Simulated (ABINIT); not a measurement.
Two runs on KMgF3 (Pm-3m).

Symmetry: Pm-3m, No. 221, cubic system. The conventional cell has a = 3.986 Å, b = 3.986 Å, c = 3.986 Å, α = 90.00°, β = 90.00°, γ = 90.00°. Nearest to K lie 12 F at 2.82 Å. Nearest to Mg lie 6 F at 1.99 Å. F has 2 Mg at 1.99 Å and 4 K at 2.82 Å nearest. Farther neighbours and most contacts between anions are not listed.

```xyz
5
Lattice="3.9859 0.0000 0.0000 0.0000 3.9859 0.0000 0.0000 0.0000 3.9859" Properties=species:S:1:pos:R:3 pbc="T T T"
K     1.9930    1.9930    1.9930
Mg    0.0000    0.0000    0.0000
F     1.9930    0.0000    0.0000
F     0.0000    1.9930    0.0000
F     0.0000    0.0000    1.9930
```

The cell and positions come from the Crystallography Open Database and are kept as given unless a step says otherwise.

The first (ABINIT, G0W0 on PBE, norm-conserving files, 2×2×2 mesh, 61 bands, screening to 106.1 eV, Godby-Needs plasmon pole) moved the gap on the mesh from 7.35 eV to 11.15 eV.

Question: What gap does the second give (ABINIT, evGW on PBE, norm-conserving files, 2×2×2 mesh, 61 bands, screening to 106.1 eV, Godby-Needs plasmon pole, carried to self-consistency)?

12.55 eV, that is +1.40 eV from the first. Updating W too weakens the screening and widens the gap further.

The 2×2×2 mesh is coarse for this cell, which bears on the long-range parts of exchange and screening.

This is the ideal cubic cell; many perovskites, halides above all, are cubic only on average, and local tilts or off-centring can widen the gap.

Measured cost of this study's runs, whether or not they are used above (ABINIT, PBE, KMgF3, 5 atoms, cutoff 38 Ha), all on 4 MPI ranks of Arm Neoverse V2, shared host:

| run | k-mesh | bands | screening cutoff | frequencies | runs | wall time |
| --- | --- | --- | --- | --- | --- | --- |
| SCF | 6×6×6 | – | – | – | 1 | 27 s |
| states at fixed density | 2×2×2 | 67 | – | – | 1 | 8.5 s |
| screening | 2×2×2 | 61 | 3.9 Ha | plasmon pole | 1 | 5.8 s |
| G0W0 self-energy | 2×2×2 | 61 | 3.9 Ha | plasmon pole | 1 | 3.9 s |
| screening, one cycle | 2×2×2 | 61 | 3.9 Ha | plasmon pole | 6 | 3.4 to 4.8 s each |
| evGW self-energy, one cycle | 2×2×2 | 61 | 3.9 Ha | plasmon pole | 3 | 11 s each |

Each time is that of one step. Some steps read the files of earlier runs, which need not all be listed here.

[Paths, hosts, dates, memory and timing lines, banners, echoed tables and standing remarks are left out of the program output.]

[Logs are printed without paths, hosts, clocks, repeated set-up lines and the standing remarks that a program may print on its own settings, such as how far it seeks lower states.]

[Runs of the session that timed out or met a known fault of the program may be left out.]

[Hosts, paths, dates, database ids (printed as entryN), source tags and the programs' standing remarks are cut or masked in the printed files.]

[G0W0 gaps are taken among the corrected bands and points alone; a level outside them can change the order at an edge.]

[Where the unnamed code stands beside ABINIT at settings called matched, ABINIT's density can come from a denser mesh and the files from another edition; pairs whose starting gaps differed by over 0.03 eV were left out, so agreement reads better than it is.]
